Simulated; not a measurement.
# Electron-phonon coupling of fcc silver carried from PBE to LDA at a fixed Hopfield parameter

The electron-phonon coupling constant $\lambda$ of a metal is costly to compute, because it needs sums over pairs of states on the Fermi surface. With one full calculation in hand, it is tempting to carry its result to another functional by correcting only the phonons. For silver, LDA gives a smaller cell and harder phonons than PBE. What $\lambda$ follows for LDA if the electronic factor, the Hopfield parameter $\eta$, keeps its PBE value, and what does the miss say about that factor?

The starting structure came from the Crystallography Open Database; each functional is used at its own relaxed volume. All material data below except the atomic mass are computed.

| quantity | symbol | value | unit | origin |
| --- | --- | --- | --- | --- |
| atomic mass | $M$ | 107.9 | u | tabulated atomic mass |
| coupling constant with PBE | $\lambda_1$ | 0.1421 | – | computed [1] |
| root of the second moment of the coupling spectrum with PBE | $\hbar\omega_{2,1}$ | 13.10 | meV | computed [1] |
| density of states per atom and spin with PBE | $N_1$ | 0.1383 | states/eV | computed [1] |
| volume per atom with PBE | $V_1$ | 17.89 | Å³ | computed [1] |
| the same phonon energy with LDA | $\hbar\omega_{2,2}$ | 14.90 | meV | computed [2] |
| density of states per atom and spin with LDA | $N_2$ | 0.1277 | states/eV | computed [2] |
| volume per atom with LDA | $V_2$ | 16.02 | Å³ | computed [2] |
| meshes of the full calculation: k mesh of the density; phonon wavevectors solved; fine mesh of the Fermi-surface sums (the scattering mesh) | $\text{meshes}$ | 12×12×12; 4×4×4; 20×20×20 | – | computed [1] |

[1] Computed: unnamed code, DFT PBE, scalar-relativistic, plane waves, PAW; PAW set soft_1.

[2] Computed: unnamed code, DFT LDA, scalar-relativistic, plane waves, PAW; PAW set soft_1.

Constants: $e$ = 1.6022×10⁻¹⁹ C; $u$ = 1.6605×10⁻²⁷ kg; $\hbar$ = 6.5821×10⁻¹⁶ eV s; $h$ = 4.1357×10⁻¹⁵ eV s.

## A student's solution (contains a mistake)

> The coupling constant is $\lambda=2\int \alpha^2F(\omega)\,d\omega/\omega$. If the electronic part is held, only the phonon frequency changes, and it stands once in the denominator. Therefore
>
> $$\lambda_2=\lambda_1\,\frac{\omega_{2,1}}{\omega_{2,2}}=0.1421\times\frac{13.10}{14.90}=0.125 .$$

## Tutor's comment: a force constant, not a frequency

The visible $1/\omega$ is only one of two. The other is hidden in $\alpha^2F$, since the amplitude of a quantised vibration brings its own $1/\omega$ into the squared matrix element. Holding $\alpha^2F$ fixed is not the same as holding $\eta$ fixed.

A thought experiment with isotopes exposes the error. A heavier isotope leaves the electrons and the interatomic forces unchanged, so $\omega^2$ falls as $1/M$ and $M\omega^2$ stays put. The squared matrix element carries $1/(M\omega)$. With the second $1/\omega$, the coupling depends on $M\omega^2$ alone and is the same for every isotope. With the first power only, $\lambda$ would change with the isotope although no force had changed.

## From the coupling spectrum to McMillan's formula

Let $N$ be the density of states per atom and spin, and let the brackets denote an average over pairs of Fermi-surface states. For harmonic phonons, with energies small on the electronic scale,

$$\alpha^2F(\omega)=\frac{N}{\hbar}\sum_\nu\left\langle |g_\nu|^2\,\delta(\omega-\omega_\nu)\right\rangle,\qquad |g_\nu|^2=\frac{\hbar\,|\boldsymbol\varepsilon_\nu\cdot\mathbf I|^2}{2M\omega_\nu}.$$

Here $\mathbf I$ is the matrix element of the force on an electron when an ion moves. Multiplying by $\omega$ removes the phonon frequency. The three polarisation vectors are orthonormal, so their sum gives $|\mathbf I|^2$:

$$\int\omega\,\alpha^2F\,d\omega=\frac{N\langle I^2\rangle}{2M}.$$

The mean square frequency of the coupling spectrum is defined by $\langle\omega^2\rangle=(2/\lambda)\int\omega\,\alpha^2F\,d\omega$. Hence

$$\lambda=\frac{N\langle I^2\rangle}{M\langle\omega^2\rangle}=\frac{\eta}{M\langle\omega^2\rangle},\qquad \lambda_2=\lambda_1\,\frac{\eta_2}{\eta_1}\left(\frac{\omega_{2,1}}{\omega_{2,2}}\right)^2,$$

where $\omega_{2,i}$ is the root of $\langle\omega^2\rangle_i$. For an element this separation is exact. The only approximation added by the question is $\eta_2=\eta_1$.

## The working redone

The mean force constant with PBE comes out in J/m². Division by $e$ turns joules into electronvolts, and $10^{-20}$ turns m⁻² into Å⁻²:

$$M\langle\omega^2\rangle_1=\frac{107.9\times1.6605\times10^{-27}}{1.6022\times10^{-19}}\left(\frac{13.10\times10^{-3}}{6.5821\times10^{-16}}\right)^2\times10^{-20}=4.430\ \text{eV/Å}^2 .$$

The Hopfield parameter follows from the PBE coupling:

$$\eta_1=\lambda_1M\langle\omega^2\rangle_1=0.1421\times4.430=0.6295\ \text{eV/Å}^2 .$$

With LDA the force constant is

$$M\langle\omega^2\rangle_2=\frac{107.9\times1.6605\times10^{-27}}{1.6022\times10^{-19}}\left(\frac{14.90\times10^{-3}}{6.5821\times10^{-16}}\right)^2\times10^{-20}=5.730\ \text{eV/Å}^2 ,$$

and the coupling with $\eta$ held is

$$\lambda_2(\eta)=\frac{0.6295}{5.730}=0.110 .$$

To look inside $\eta$, hold only the matrix element and let the density of states change:

$$\langle I^2\rangle_1=\frac{\eta_1}{N_1}=\frac{0.6295}{0.1383}=4.552\ \text{eV}^2/\text{Å}^2,$$

$$\lambda_2(I^2)=\frac{\langle I^2\rangle_1N_2}{M\langle\omega^2\rangle_2}=\frac{4.552\times0.1277}{5.730}=0.101 .$$

The rise of this coupling-weighted phonon energy can also be expressed as an apparent Grüneisen parameter between the two cells:

$$\gamma_G=-\frac{\ln(14.90/13.10)}{\ln(16.02/17.89)}=\frac{0.1287}{0.1104}=1.17 .$$

| quantity | by hand | reference | unit | hand value less reference |
| --- | --- | --- | --- | --- |
| coupling, η held | 0.110 | 0.118 (a) | – | −0.0080 (−6.8 %) |
| coupling, ⟨I²⟩ held | 0.101 | 0.118 (a) | – | −0.0170 (−14.4 %) |
| Hopfield parameter of PBE, against that of LDA | 0.6295 | 0.675 (a) | eV/Å² | −0.046 (−6.7 %) |

(a) Full calculation, as in [2].

## What the miss says about the electrons

The reference is the full LDA calculation, not a measurement. The estimate with $\eta$ held is 6.8 % too low. Since the LDA force constant is a moment of the same LDA spectrum that yields the reference $\lambda$, the ratio of estimate to reference is simply $\eta_1/\eta_2$. The first and third rows of the comparison therefore state one fact twice: $\eta$ is about 7 % larger with LDA. It also follows that the estimate saves no work here, since its LDA phonon energy already needs the full coupling spectrum; its use is to isolate the electronic factor.

That rise is the net result of two opposed changes. The density of states falls by about 8 %, which alone would lower the coupling. Holding $\langle I^2\rangle$ therefore makes the estimate worse, and the mean square matrix element must rise by about one sixth to reach the reference. The direction is plausible: in a smaller cell a conduction electron has more of its weight near each ion and feels its displacement more strongly. This is an argument, not something the numbers show.

Both runs use like meshes, so much of the mesh error cancels in the ratio, but a few per cent remain. The rise in $\langle I^2\rangle$ stands clear of this; the net rise in $\eta$ is probable in sign and uncertain in size.

The student's 0.125 lies 0.007 above the reference, slightly closer than the correct estimate lies below it. The missing power of the frequency happens to act in the same direction as the neglected rise in $\eta$, and overshoots it. Agreement with the reference would not have revealed the mistake; the isotope argument does.

In terms of volume,

$$\frac{d\ln\lambda}{d\ln V}=\frac{d\ln\eta}{d\ln V}+2\gamma_G .$$

The second term is positive and the first negative, so the electronic factor takes back part of what the larger $\langle\omega^2\rangle$ removes. The value 1.17 should not be used to predict silver under pressure, for two reasons. The functional also acts on the phonons directly, not only through the volume. And the phonon energy in it is weighted by the coupling: the full calculations show that the plain mean force constant of the lattice rises by roughly 40 %, the weighted one by only about 30 %, because with LDA the coupling shifts towards the softer modes.

## Use in an experiment

One use of $\lambda$ is to correct a band-structure density of states before comparison with the low-temperature electronic specific heat. Near the Fermi level the phonons shift an electron's energy $E$, measured from that level, by $-\lambda E$. A band energy $\epsilon$ thus becomes $E=\epsilon-\lambda E$, or $E=\epsilon/(1+\lambda)$, and the density of states grows by the factor $1+\lambda$.

The error of 0.008 made by holding $\eta$ changes this factor by less than 1 %, which such a comparison can bear. The 8 % difference in $N$ between the functionals matters far more. The reverse use, extracting $\lambda$ from a measured specific heat and a computed $N$, fails for silver: an 8 % doubt in $N$ becomes a doubt of roughly 0.09 in $\lambda$, most of the quantity sought.

Wall times in the study that this comes from, which may hold more runs than are used here (Ag, 1 atom, k-mesh 12×12×12, cutoff 420 eV), on shared hosts:

| run | level | q-mesh | dense mesh | hardware | wall time |
| --- | --- | --- | --- | --- | --- |
| cell relaxation | LDA | – | – | 1 × NVIDIA GB200 (shared by up to 2 runs) with 16 threads of Arm Neoverse V2 | 2.5 s |
| DFPT phonons and electron-phonon coupling | LDA | 4×4×4 | 20×20×20 | 1 × NVIDIA GB200 (shared by up to 2 runs) with 16 threads of Arm Neoverse V2 | 13 s |
| cell relaxation | PBE | – | – | 8 threads of Arm Neoverse V2 | 1 s |
| DFPT phonons and electron-phonon coupling | PBE | 4×4×4 | 20×20×20 | 8 threads of Arm Neoverse V2 | 63 s |
